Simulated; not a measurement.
## Charge state 0 of P_B in BP (F-43m)

Aim: the structure, spin and electronic states of P_B in BP (F-43m) with charge 0. The model is a cell of 54 host atoms with 1 B taken out and 1 P put in.

Method: plane-wave PAW DFT, r2SCAN and PBEsol; relaxation and single points of a defect supercell.

## (1) The structure

The cell holds 54 atoms: 26 B and 28 P. Its edges and angles: a = 9.623 Å, b = 9.623 Å, c = 9.623 Å, α = 60.0°, β = 60.0°, γ = 60.0°. It derives from BP (space group F-43m). Nearest the centre at fractional (0.667, 0.333, 0.667): P47 at 0.00 Å, P40 at 1.96 Å, P22 at 1.96 Å, P24 at 1.96 Å, P28 at 1.96 Å, B43 at 3.21 Å, B35 at 3.21 Å, B11 at 3.21 Å.

Structure file:

```xyz
54
Lattice="0.0000 6.8048 6.8048 6.8048 0.0000 6.8048 6.8048 6.8048 0.0000" Properties=species:S:1:pos:R:3 pbc="T T T"
B     0.0000    0.0000    0.0000
P     3.4024    3.4024    3.4024
B     2.2683    2.2683    0.0000
P     5.6707    5.6707    3.4024
B     4.5365    4.5365    0.0000
P     7.9389    7.9389    3.4024
B     2.2683    0.0000    2.2683
P     5.6707    3.4024    5.6707
B     4.5365    2.2683    2.2683
P     7.9389    5.6707    5.6707
B     6.8048    4.5365    2.2683
P    10.2072    7.9389    5.6707
B     4.5365    0.0000    4.5365
P     7.9389    3.4024    7.9389
B     6.8048    2.2683    4.5365
P    10.2072    5.6707    7.9389
B     9.0731    4.5365    4.5365
P    12.4755    7.9389    7.9389
B     0.0000    2.2683    2.2683
P     3.4024    5.6707    5.6707
B     2.2683    4.5365    2.2683
P     5.6707    7.9389    5.6707
B     4.5365    6.8048    2.2683
P     7.9389   10.2072    5.6707
B     2.2683    2.2683    4.5365
P     5.6707    5.6707    7.9389
B     4.5365    4.5365    4.5365
P     7.9389    7.9389    7.9389
B     6.8048    6.8048    4.5365
P    10.2072   10.2072    7.9389
B     4.5365    2.2683    6.8048
P     7.9389    5.6707   10.2072
B     6.8048    4.5365    6.8048
P    10.2072    7.9389   10.2072
B     9.0731    6.8048    6.8048
P    12.4755   10.2072   10.2072
B     0.0000    4.5365    4.5365
P     3.4024    7.9389    7.9389
B     2.2683    6.8048    4.5365
P     5.6707   10.2072    7.9389
B     4.5365    9.0731    4.5365
P     7.9389   12.4755    7.9389
B     2.2683    4.5365    6.8048
P     5.6707    7.9389   10.2072
B     4.5365    6.8048    6.8048
P     7.9389   10.2072   10.2072
P     6.8048    9.0731    6.8048
P    10.2072   12.4755   10.2072
B     4.5365    4.5365    9.0731
P     7.9389    7.9389   12.4755
B     6.8048    6.8048    9.0731
P    10.2072   10.2072   12.4755
B     9.0731    9.0731    9.0731
P    12.4755   12.4755   12.4755
```

Known beforehand: the electronic dielectric constant, 9.31, and the static one, 9.42, computed on the host (DFPT, PBEsol, on the r2SCAN cell), and a cell off the functional's own equilibrium shifts the ionic part.

The cell's shortest repeat is 9.6 Å.

The run is spin-polarised, with the moment locked to 2 μB.

## (2) Relaxation, r2SCAN

Random displacements of about 0.05 Å break the site symmetry at the start, so that the relaxation can reach a distorted minimum if there is one. Forces are taken on a 2×2×2 shifted mesh. The moment is locked at 2 μB to get this spin state; other moments, where tried, are runs of their own.

File q0_M2.relax/input.yaml:

```yaml
crystal:
  lattice:
    - [0.0, 2.26826757, 2.26826757]
    - [2.26826757, 0.0, 2.26826757]
    - [2.26826757, 2.26826757, 0.0]
  atoms:
    - { symbol: B, position: [0.0, 0.0, 0.0] }
    - { symbol: P, position: [0.75, 0.75, 0.75] }
  supercell: [3, 3, 3]
  defects: [{ substitution: { at: 46, symbol: P } }]
basis:
  ecutwfc: 500
  xc_grid: 2
hamiltonian:
  xc: r2scan
kpoints:
  mp_grid: { grid: [2, 2, 2], shift: [0.5, 0.5, 0.5] }
magnetization:
  spin_polarized: true
  initial_magnetization: 2
  spin_locking: { lock_magnetization: hard }
scf:
  occupations: { method: fixed }
  max_iter: 60
output:
  forces: true
  charged_corrections: { epsilon: 9.31, static_epsilon: 9.42 }
relax:
  f_tol: 0.02
  max_steps: 80
  random_displacement: { amplitude: 0.05, seed: 5106 }
checkpoint:
  write: "../q0_M2.relax.run"
  compress: false
  write_wavefunctions: true
  write_every: 100000
```

Started as:

```bash
dft run input.yaml --threads 4 --pin off --max-ram 7536MiB --backend cpu --events-out ev --progress --plain --runs-dir out
```

Numbers of over 12 decimals in the logs are rounded to 6 here.

Output:

```text
[... repeated set-up lines and file paths are left out, and long positions are rounded to six places ...]
Warning: This run holds its total moment fixed (magnetization.spin_locking.lock_magnetization: hard) and mixes its density by anderson or broyden (scf.mixing.algorithm, typed or taken by auto). [...]
Engine: dft, aarch64-unknown-linux-gnu
Pseudopotentials: kind: paw
Pseudopotential: B, paw, valence charge 3, recommended cutoff 500 eV (meta_gga), B.paw
Pseudopotential: P, paw, valence charge 5, recommended cutoff 500 eV (meta_gga), P.paw
Functional definition: r2SCAN
  parameter k0 = 0.174
  parameter k1 = 0.065
  parameter a1 = 4.9479
  exchange = r2scan_x(k0 = k0, k1 = k1, a1 = a1)
  correlation = r2scan_c
Crystal: 54 atoms, lattice volume = 630.197 Å³
Basis set: ecut = 500 eV, 16049 PW (Γ), exchange–correlation on 144×144×144 points (8 copies of the dense FFT grid, shifted against one another)
Bands: 164, of which v1, the nominal top of the filled ones, is band 109 counted from 1 (108 counted from 0)
Symmetry: 1 space group operations
k-points: 4 of 8 (time reversal used)
Non-local potential: B, projectors of the file, l = 0: 2, l = 1: 2, l = 2: 1
Non-local potential: P, projectors of the file, l = 0: 2, l = 1: 2, l = 2: 2
PAW form: soft (Blöchl's): semilocal exchange-correlation on the pseudo side does not see the compensation charge
PAW frozen core: B, regenerated for the run's functional (the file was generated under x = pbe(κ = 0.804, μ = 0.219515), c = pbe(β = 0.066725))
PAW frozen core: P, regenerated for the run's functional (the file was generated under x = pbe(κ = 0.804, μ = 0.219515), c = pbe(β = 0.066725))
PAW one-centre angular grid: B, 302 points (default); XC on 160 Gauss nodes
PAW one-centre angular grid: P, 302 points (default); XC on 160 Gauss nodes
Initial density: superposition of atomic densities (chi_scale 0.1, normalization cell)
Starting moments: Σ|m| = 2 μB on 54 of 54 sites
Initial wavefunctions: pseudopotential atomic-orbital guess
Functional: x = r2scan, c = r2scan; τ floored in thin density (d = 2e-4 eV/Å³)
SCF iter   1: F=—  HF=-25355.904232 eV  |F-HF|=—  |Δ(HF+E_count)|=         —  Δρ=4.33e-2 (↑4.22e-2 ↓4.33e-2)  dr2=4.96e1  dr2_τ=1.35e0  dr2_m=1.31e-2  M=2.000 μB ∫|m|=2.000 μB  β_m=1.20  ethr=3.10e-3  ⟨swp⟩=6.0  Hψ=4710  notcnv=0  defer=394
preconditioner: auto → Resta (q_TF=auto, 2.286 Å⁻¹)  ε∞=4.5  [insulator: Δε(μ)=0.024 eV  Ē_g=11.654 eV  n_scr=136 (ndim 8)  ℏωp=21.8 eV  f_vac=0.000  ε∞_Penn≈4.5]
spin=Collinear: Resta preconditioning applied to the charge; magnetization (m = ρ↑ − ρ↓) channel mixes plain (no charge-response kernel on spin).
SCF iter   2: F=—  HF=-25348.939230 eV  |F-HF|=—  |Δ(HF+E_count)|=    6.97e0  Δρ=2.96e-2 (↑2.95e-2 ↓2.96e-2)  dr2=2.17e1  dr2_τ=4.17e-2  dr2_m=1.44e-3  M=2.000 μB ∫|m|=2.005 μB  β_m=1.20  ethr=3.10e-3  ⟨swp⟩=2.9  Hψ=2154  notcnv=0  defer=416  κ⁻¹=1.0e0(r=1)
SCF iter   3: F=—  HF=-25345.578346 eV  |F-HF|=—  |Δ(HF+E_count)|=    3.36e0  Δρ=1.07e-2 (↑1.07e-2 ↓1.07e-2)  dr2=2.62e0  dr2_τ=1.00e-2  dr2_m=2.77e-4  M=2.000 μB ∫|m|=2.037 μB  β_m=1.20  ethr=3.10e-3  ⟨swp⟩=3.4  Hψ=1882  notcnv=0  defer=416  κ⁻¹=5.5e-2(r=2)
SCF iter   4: F=—  HF=-25345.476730 eV  |F-HF|=—  |Δ(HF+E_count)|=   1.02e-1  Δρ=5.10e-3 (↑5.08e-3 ↓5.10e-3)  dr2=6.90e-1  dr2_τ=1.72e-3  dr2_m=1.83e-4  M=2.000 μB ∫|m|=2.037 μB  β_m=1.20  ethr=1.20e-3  ⟨swp⟩=3.0  Hψ=2069  notcnv=0  defer=422  κ⁻¹=9.6e-3(r=3)
SCF iter   5: F=—  HF=-25345.446337 eV  |F-HF|=—  |Δ(HF+E_count)|=   3.04e-2  Δρ=1.10e-3 (↑1.10e-3 ↓1.09e-3)  dr2=3.88e-2  dr2_τ=3.71e-4  dr2_m=1.16e-4  M=2.000 μB ∫|m|=2.025 μB  β_m=1.20  ethr=3.16e-4  ⟨swp⟩=4.1  Hψ=1870  notcnv=0  defer=424  κ⁻¹=2.0e-4(r=4)
SCF iter   6: F=—  HF=-25345.450585 eV  |F-HF|=—  |Δ(HF+E_count)|=   4.25e-3  Δρ=6.86e-4 (↑6.61e-4 ↓6.86e-4)  dr2=8.60e-3  dr2_τ=1.38e-4  dr2_m=7.22e-5  M=2.000 μB ∫|m|=2.028 μB  β_m=1.20  ethr=1.78e-5  ⟨swp⟩=4.0  Hψ=2025  notcnv=0  defer=424  κ⁻¹=6.2e-5(r=5)
SCF iter   7: F=—  HF=-25345.451580 eV  |F-HF|=—  |Δ(HF+E_count)|=   9.95e-4  Δρ=3.66e-4 (↑3.66e-4 ↓3.64e-4)  dr2=1.65e-3  dr2_τ=5.41e-5  dr2_m=7.04e-6  M=2.000 μB ∫|m|=2.027 μB  β_m=1.20  ethr=3.94e-6  ⟨swp⟩=2.6  Hψ=1940  notcnv=0  defer=424  κ⁻¹=2.0e-5(r=6)
SCF iter   8: F=—  HF=-25345.452472 eV  |F-HF|=—  |Δ(HF+E_count)|=   8.92e-4  Δρ=1.29e-4 (↑1.26e-4 ↓1.29e-4)  dr2=1.90e-4  dr2_τ=4.52e-6  dr2_m=5.10e-6  M=2.000 μB ∫|m|=2.028 μB  β_m=1.20  ethr=7.58e-7  ⟨swp⟩=2.5  Hψ=1823  notcnv=0  defer=424  κ⁻¹=4.5e-6(r=7)
SCF iter   9: F=—  HF=-25345.452621 eV  |F-HF|=—  |Δ(HF+E_count)|=   1.48e-4  Δρ=3.61e-5 (↑2.83e-5 ↓3.61e-5)  dr2=1.63e-5  dr2_τ=3.25e-7  dr2_m=1.41e-6  M=2.000 μB ∫|m|=2.028 μB  β_m=1.20  ethr=8.71e-8  ⟨swp⟩=2.4  Hψ=1806  notcnv=0  defer=424  κ⁻¹=1.3e-6(r=8)
SCF iter  10: F=—  HF=-25345.452629 eV  |F-HF|=—  |Δ(HF+E_count)|=   8.29e-6  Δρ=1.34e-5 (↑1.23e-5 ↓1.34e-5)  dr2=3.51e-6  dr2_τ=1.27e-7  dr2_m=1.62e-7  M=2.000 μB ∫|m|=2.027 μB  β_m=1.20  ethr=4.59e-9  ⟨swp⟩=5.2  Hψ=4221  notcnv=0  κ⁻¹=2.3e-7(r=8)
SCF iter  11: F=-25345.452625 eV  HF=-25345.452627 eV  |F-HF|=1.74e-6  |Δ(HF+E_count)|=   1.85e-6  Δρ=7.02e-6 (↑7.02e-6 ↓6.56e-6)  dr2=1.09e-6  dr2_τ=3.88e-8  dr2_m=1.54e-8  M=2.000 μB ∫|m|=2.027 μB  ethr=1.61e-9  ⟨swp⟩=4.4  Hψ=3577  notcnv=0
SCF 1 converged in 11 iterations: F = -25345.452625 eV  dr2 = 1.09e-6
  greatest PAW one-centre occupation: 0.793 electrons in one spin orbital (limit 2), on the P atom at site 46 (counted from 0), in its partial waves of l = 0
relax step   1: F+E_penalty+E_count = -25345.45262533 eV  Δ(F+E_penalty+E_count) = +0.000e0 eV  max|allowed force component| = 4.737e0 eV/Å  Δτ_max = 0.0000 Å  (11 SCF iters, dr2 threshold 1.00e-5 eV, accepted)
[... the SCF cycles and remarks between the steps are left out from here to the last step ...]
relax step   2: F+E_penalty+E_count = -25348.26610634 eV  Δ(F+E_penalty+E_count) = -2.813e0 eV  max|allowed force component| = 1.309e0 eV/Å  Δτ_max = 0.1905 Å  (8 SCF iters, dr2 threshold 1.00e-4 eV, accepted)
relax step   3: F+E_penalty+E_count = -25348.76147308 eV  Δ(F+E_penalty+E_count) = -4.954e-1 eV  max|allowed force component| = 2.863e-1 eV/Å  Δτ_max = 0.1157 Å  (8 SCF iters, dr2 threshold 1.00e-4 eV, accepted)
relax step   4: F+E_penalty+E_count = -25348.73603786 eV  Δ(F+E_penalty+E_count) = +2.544e-2 eV  max|allowed force component| = 7.203e-1 eV/Å  Δτ_max = 0.0976 Å  (10 SCF iters, dr2 threshold 5.12e-6 eV, rejected (line search))
relax step   5: F+E_penalty+E_count = -25348.77862202 eV  Δ(F+E_penalty+E_count) = -1.715e-2 eV  max|allowed force component| = 7.520e-2 eV/Å  Δτ_max = 0.0343 Å  (11 SCF iters, accepted)
relax step   6: F+E_penalty+E_count = -25348.77159259 eV  Δ(F+E_penalty+E_count) = +7.029e-3 eV  max|allowed force component| = 2.096e-1 eV/Å  Δτ_max = 0.0510 Å  (12 SCF iters, rejected (line search))
relax step   7: F+E_penalty+E_count = -25348.78027339 eV  Δ(F+E_penalty+E_count) = -1.651e-3 eV  max|allowed force component| = 1.730e-2 eV/Å  Δτ_max = 0.0178 Å  (11 SCF iters, accepted)
relax step   8: F+E_penalty+E_count = -25348.78031965 eV  Δ(F+E_penalty+E_count) = -4.625e-5 eV  max|allowed force component| = 8.070e-3 eV/Å  Δτ_max = 0.0018 Å  (7 SCF iters, accepted)
relax step   9: F+E_penalty+E_count = -25348.78032967 eV  Δ(F+E_penalty+E_count) = -1.003e-5 eV  max|allowed force component| = 4.789e-3 eV/Å  Δτ_max = 0.0007 Å  (6 SCF iters, accepted)
SCF iter   1: F=—  HF=-25348.780330 eV  |F-HF|=—  |Δ(HF+E_count)|=         —  Δρ=2.23e-5 (↑2.23e-5 ↓1.43e-5)  dr2=6.73e-6  dr2_τ=6.94e-7  dr2_m=7.11e-7  M=2.000 μB ∫|m|=2.054 μB  β_m=1.20  ethr=2.18e-8  ⟨swp⟩=5.0  Hψ=2613  notcnv=0  defer=424
SCF iter   2: F=—  HF=-25348.780336 eV  |F-HF|=—  |Δ(HF+E_count)|=   5.44e-6  Δρ=1.52e-5 (↑1.52e-5 ↓1.07e-5)  dr2=4.61e-6  dr2_τ=7.33e-9  dr2_m=1.15e-7  M=2.000 μB ∫|m|=2.054 μB  β_m=1.20  ethr=3.09e-9  ⟨swp⟩=2.0  Hψ=2248  notcnv=0  defer=424  κ⁻¹=1.0e0(r=1)
SCF iter   3: F=—  HF=-25348.780336 eV  |F-HF|=—  |Δ(HF+E_count)|=   1.02e-8  Δρ=7.97e-6 (↑7.59e-6 ↓7.97e-6)  dr2=1.73e-6  dr2_τ=2.57e-9  dr2_m=2.10e-9  M=2.000 μB ∫|m|=2.054 μB  β_m=1.20  ethr=2.11e-9  ⟨swp⟩=2.1  Hψ=1803  notcnv=0  defer=424  κ⁻¹=2.6e-1(r=2)
SCF iter   4: F=—  HF=-25348.780336 eV  |F-HF|=—  |Δ(HF+E_count)|=   2.73e-7  Δρ=3.92e-6 (↑2.46e-6 ↓3.92e-6)  dr2=1.64e-7  dr2_τ=1.34e-9  dr2_m=2.31e-8  M=2.000 μB ∫|m|=2.054 μB  β_m=1.20  ethr=7.96e-10  ⟨swp⟩=2.5  Hψ=1806  notcnv=0  defer=424  κ⁻¹=2.7e-2(r=3)
SCF iter   5: F=—  HF=-25348.780336 eV  |F-HF|=—  |Δ(HF+E_count)|=   1.93e-7  Δρ=1.49e-6 (↑1.49e-6 ↓1.42e-6)  dr2=4.26e-8  dr2_τ=1.42e-10  dr2_m=6.29e-10  M=2.000 μB ∫|m|=2.054 μB  β_m=1.20  ethr=4.59e-11  ⟨swp⟩=5.4  Hψ=4369  notcnv=0  κ⁻¹=3.2e-3(r=4)
SCF iter   6: F=—  HF=-25348.780336 eV  |F-HF|=—  |Δ(HF+E_count)|=   1.51e-8  Δρ=6.53e-7 (↑5.42e-7 ↓6.53e-7)  dr2=6.19e-9  dr2_τ=3.70e-11  dr2_m=3.67e-10  M=2.000 μB ∫|m|=2.054 μB  β_m=1.20  ethr=1.96e-11  ⟨swp⟩=3.6  Hψ=3097  notcnv=0  κ⁻¹=1.1e-3(r=5)
SCF iter   7: F=-25348.780336 eV  HF=-25348.780336 eV  |F-HF|=1.75e-10  |Δ(HF+E_count)|=   3.72e-9  Δρ=2.66e-7 (↑2.63e-7 ↓2.66e-7)  dr2=1.58e-9  dr2_τ=7.20e-12  dr2_m=6.05e-11  M=2.000 μB ∫|m|=2.054 μB  ethr=2.84e-12  ⟨swp⟩=3.0  Hψ=3000  notcnv=0
SCF 10 converged in 7 iterations: F = -25348.780336 eV  dr2 = 1.58e-9
relax step  10: F+E_penalty+E_count = -25348.78033578 eV  Δ(F+E_penalty+E_count) = -6.105e-6 eV  max|allowed force component| = 1.440e-3 eV/Å  Δτ_max = 0.0010 Å  (7 SCF iters, accepted)
NSCF: frozen V_eff on 4 k-points
the band table was solved once a step of the walk had ended and its energy, with any forces and stress, was formed, with the checks that follow a solve (7696 applications of the Hamiltonian). They found nothing against the state; [...]
iter 1 solved again at ethr=1.00e-12 eV; its pass at ethr=3.10e-3 eV (dr2=1.58e-9 eV) is discarded
SCF iter   1: F=—  HF=-25348.780336 eV  |F-HF|=—  |Δ(HF+E_count)|=         —  Δρ=2.67e-7 (↑2.64e-7 ↓2.67e-7)  dr2=1.58e-9  dr2_τ=7.20e-12  dr2_m=6.11e-11  M=2.000 μB ∫|m|=2.054 μB  β_m=1.20  ethr=1.00e-12  ⟨swp⟩=2.0  Hψ=4504  notcnv=0
SCF iter   2: F=-25348.780336 eV  HF=-25348.780336 eV  |F-HF|=1.27e-10  |Δ(HF+E_count)|=  4.29e-10  Δρ=1.95e-7 (↑1.85e-7 ↓1.95e-7)  dr2=9.22e-10  dr2_τ=3.54e-12  dr2_m=1.01e-11  M=2.000 μB ∫|m|=2.054 μB  ethr=1.00e-12  ⟨swp⟩=2.0  Hψ=2131  notcnv=0
SCF 11 converged in 2 iterations: F = -25348.780336 eV  dr2 = 9.22e-10
NSCF: frozen V_eff on 4 k-points
the band table was solved once a step of the walk had ended and its energy, with any forces and stress, was formed, with the checks that follow a solve (4785 applications of the Hamiltonian). They found nothing against the state; [...]
SCF converged after 2 iterations
Stability not checked: this state was not tested for a lower state beside it, because the mixer in use, unlike msr1, does not test its closes by its own steps (another_mixer; see scf.mixing.algorithm and scf.lower_state_search)
Magnetization: 2.0000 μB (110.0000 up, 108.0000 down)
Absolute magnetization: 2.0573 μB (∫|ρ↑−ρ↓|, with the PAW one-centre terms)
Spin contamination: 0.0051 ħ² per cell (⟨S²⟩ above its minimum at these occupations)
Per-site moments (μB) at R_I (Å): [(0.00485077, 0.808181), (0.00957307, 0.804033), (0.00552707, 0.808928), [... 51 left out ...]
Free energy (F): -25348.780336 eV
Harris-Foulkes:  -25348.780336 eV  (|F-HF|=1.27e-10)
Internal energy: -25348.780336 eV  (E = F + TS)
E sigma→0 (E₀):  -25348.780336 eV
Fermi energy:    11.058725 (↑ 11.267879, ↓ 9.119983) eV
--- Per-component energies (eV) ---
  E_band       = 550.436224
  E_kinetic    = 3319.848033
  E_local      = -1798.781882  (includes V_loc(G=0)·N_el)
  E_nonlocal   = 1216.203042
  E_hartree    = 461.501866
  E_xc         = -2492.494118
  E_vxc        = -2952.619720  (∫ρ·V_xc dr)
  E_paw        = -18203.736272  (= ΣΔE_a)
  E_vpaw       = -292.201174  (= ΣTr[D̂ρ^β])
  E_aug_tail   = -0.000025  (compensation charges beyond the density's cutoff)
  E_vtau       = 134.984217  (kinetic-family band-sum trace: ∫τ·v_τ [+ j·A + Jᵃ·Aᵃ] dr)
  E_ewald      = -7848.297905
  E_core_change = -3.023074  (= ΣΔE_core)
  E_smearing   = -0.000000  (= −TS)
  E_closure    = 0.000000  (closes the sum)
  Σ components = -25348.780336   (vs F -25348.780336, Δ=0.00e0)
--- Forces (eV/Å), atoms counted from 1 ---
  atom   1  B     -0.00004626     0.00032165    -0.00008176
  atom   2  P      0.00021607    -0.00053896    -0.00025657
  [... 8 atoms left out ...]
  atom  11  B      0.00022611    -0.00022786     0.00006531
  [... 10 atoms left out ...]
  atom  22  P     -0.00007964    -0.00118831    -0.00086663
  [... 1 atom left out ...]
  atom  24  P      0.00027898    -0.00131803     0.00119471
  atom  25  B     -0.00010408     0.00029810     0.00008120
  [... 2 atoms left out ...]
  atom  28  P      0.00089242    -0.00012631    -0.00003691
  [... 8 atoms left out ...]
  atom  37  B     -0.00066315    -0.00001011     0.00021551
  [... 2 atoms left out ...]
  atom  40  P     -0.00004973    -0.00038112     0.00028373
  [... 2 atoms left out ...]
  atom  43  B      0.00011920    -0.00014393     0.00009173
  [... 3 atoms left out ...]
  atom  47  P     -0.00015237     0.00146065    -0.00045041
  [... 5 atoms left out ...]
  atom  53  B     -0.00058004     0.00036443    -0.00049358
  [... 1 atom left out ...]
  max |Σ_I F_I| component: 2.00e-3 eV/Å
--- Band table (eV; the first three rows and the last of 8) ---
  k-point 0 ↑: bands = ["-7.0941", "-6.0717", "-5.5202", "-5.2510", [... 156 left out ...] "15.7843", "15.7859", "16.7160", "16.8211"]
  k-point 1 ↑: bands = ["-6.8627", "-6.2947", "-5.9280", "-5.5597", [... 156 left out ...] "15.7824", "15.8753", "15.9151", "15.9445"]
  [... further k-points left out ...]
--- Relaxed structure (10 steps of the walk, 8 accepted, 0 SCFs on fresh bases) ---
  F+E_penalty+E_count = -25348.78033578 eV   max|allowed force component| = 1.440e-3 eV/Å
  atoms:
    - { symbol: B, position: [0.001005, -0.000428, -0.000196] }
    - { symbol: P, position: [0.250714, 0.249628, 0.250251] }
    [... 8 atoms left out ...]
    - { symbol: B, position: [0.002575, 0.333616, 0.666655] }
    [... 10 atoms left out ...]
    - { symbol: P, position: [0.574854, 0.239943, 0.572981] }
    [... 1 atom left out ...]
    - { symbol: P, position: [0.576163, 0.241090, 0.940977] }
    - { symbol: B, position: [0.331010, 0.333569, 0.001579] }
    [... 2 atoms left out ...]
    - { symbol: P, position: [0.576160, 0.607935, 0.574139] }
    [... 8 atoms left out ...]
    - { symbol: B, position: [0.668111, -0.003708, 0.001825] }
    [... 2 atoms left out ...]
    - { symbol: P, position: [0.941696, 0.241340, 0.574392] }
    [... 2 atoms left out ...]
    - { symbol: B, position: [0.667934, 0.333401, 0.002053] }
    [... 3 atoms left out ...]
    - { symbol: P, position: [0.666808, 0.336984, 0.669944] }
    [... 5 atoms left out ...]
    - { symbol: B, position: [0.667926, 0.669040, 0.666432] }
    [... 1 atom left out ...]
```

Elapsed: 13 min, on 4 threads of Arm Neoverse V1, shared host; peak memory 3.6 GiB; 49 min of CPU time.

The steps of the relaxation:

```csv
step,energy less that of the first step (eV),largest force component (eV/Å)
1,0.0000,4.7371
2,-2.8135,1.3091
3,-3.3088,0.2863
4,-3.2834,0.7203
5,-3.3260,0.0752
6,-3.3190,0.2096
7,-3.3276,0.0173
8,-3.3277,0.0081
9,-3.3277,0.0048
10,-3.3277,0.0014
```

Relaxation steps 4, 6 were tried and not accepted.

The atoms that moved most (Å, from the sites as typed, ahead of the random displacement, the mean shift of all atoms taken out):

```csv
atom,dx,dy,dz,length
P22,-0.135,-0.130,-0.130,0.228
P24,0.109,0.114,-0.114,0.195
P28,0.109,-0.114,0.114,0.195
P40,-0.116,0.107,0.107,0.191
P47,0.051,0.021,0.022,0.060
B37,-0.009,0.020,-0.020,0.029
B51,-0.009,-0.020,0.020,0.029
B41,-0.019,0.013,-0.017,0.028
```

The largest force component ends at 0.0014 eV/Å, within the tolerance of 0.02 eV/Å. The energy fell by 3.33 eV, counted from the randomly displaced start.

Neighbours of P47 at the end:

```csv
atom,distance (Å)
P28,2.130
P24,2.130
P40,2.161
P22,2.247
B53,3.184
B43,3.184
B11,3.200
B35,3.212
B25,3.212
B51,3.236
B37,3.237
B9,3.255
B5,3.256
B29,3.263
```

(Continued in part 2 of 3.)

[Logs are printed without paths, hosts, clocks, repeated set-up lines and the standing remarks that a program may print on its own settings, such as how far it seeks lower states.]

[Hosts, paths, dates, database ids (printed as entryN), source tags and the programs' standing remarks are cut or masked in the printed files.]

[A defect's name tells the site on which it was built; relaxed atoms can leave that site.]

[For some hosts the program warned that the k-mesh of the response run may be too coarse for force constants and the static dielectric constant; such warnings are not shown here.]
